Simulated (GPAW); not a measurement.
## How the form of the self-energy moves the gap of YOF (P4/nmm)

The structure is tetragonal, space group P4/nmm (No. 129). Conventional cell: a = 3.832 Å, b = 3.832 Å, c = 5.447 Å, α = 90.00°, β = 90.00°, γ = 90.00°. Nearest to Y lie 4 O at 2.24 Å and 4 F at 2.48 Å. O has 4 Y at 2.24 Å nearest. Nearest to F lie 4 Y at 2.48 Å. Farther neighbours and most contacts between anions are not listed.

```yaml
method: DFT, LDA, plane waves, PAW (and 3 further levels or steps)
program: GPAW 26.7.0
settings_of_one_run: cutoff 600 eV, GPAW PAW setups 1.2.1 data release, 4×4×2 k-mesh, nbands 279
cost: 6 runs, 7.7 min in all on 4 MPI ranks of Arm Neoverse V1, shared host (the runs of this entry)
notes: The cell and positions are those that the Materials Project relaxed with its own functionals (PBE, PBE+U or r2SCAN), kept fixed. Limits: no spin-orbit coupling. Bands and cutoff are finite, so the gap is not at the basis limit. The miss can reach some tenths of an eV and take either sign; the mesh is an error of its own. The program warns of a poor linear fit in the extrapolation of some level, so the extrapolated values are rough. The 4×4×2 mesh is coarse for this cell, which bears on the long-range parts of exchange and screening.
g0w0_godby_needs_plasmon_pole: 6.470 eV
one_shot_hse06: 6.822 eV
g0w0_extrapolated_in_the_cutoff: 6.929 eV
one_shot_pbe0: 7.621 eV
g0w0_full_frequency_hilbert_transform: 6.455 eV
known_limits: not at the basis limit; no spin-orbit coupling; coarse k mesh
```

One-shot HSE06: +0.353 eV against G0W0, Godby-Needs plasmon pole. G0W0, extrapolated in the cutoff: +0.459 eV against G0W0, Godby-Needs plasmon pole, at other bands or cutoff, so not like for like.

[Paths, hosts, dates, memory and timing lines, banners, echoed tables and standing remarks are left out of the program output.]

[Logs are printed without paths, hosts, clocks, repeated set-up lines and the standing remarks that a program may print on its own settings, such as how far it seeks lower states.]

[Runs of the session that timed out or met a known fault of the program may be left out.]

[Hosts, paths, dates, database ids (printed as entryN), source tags and the programs' standing remarks are cut or masked in the printed files.]
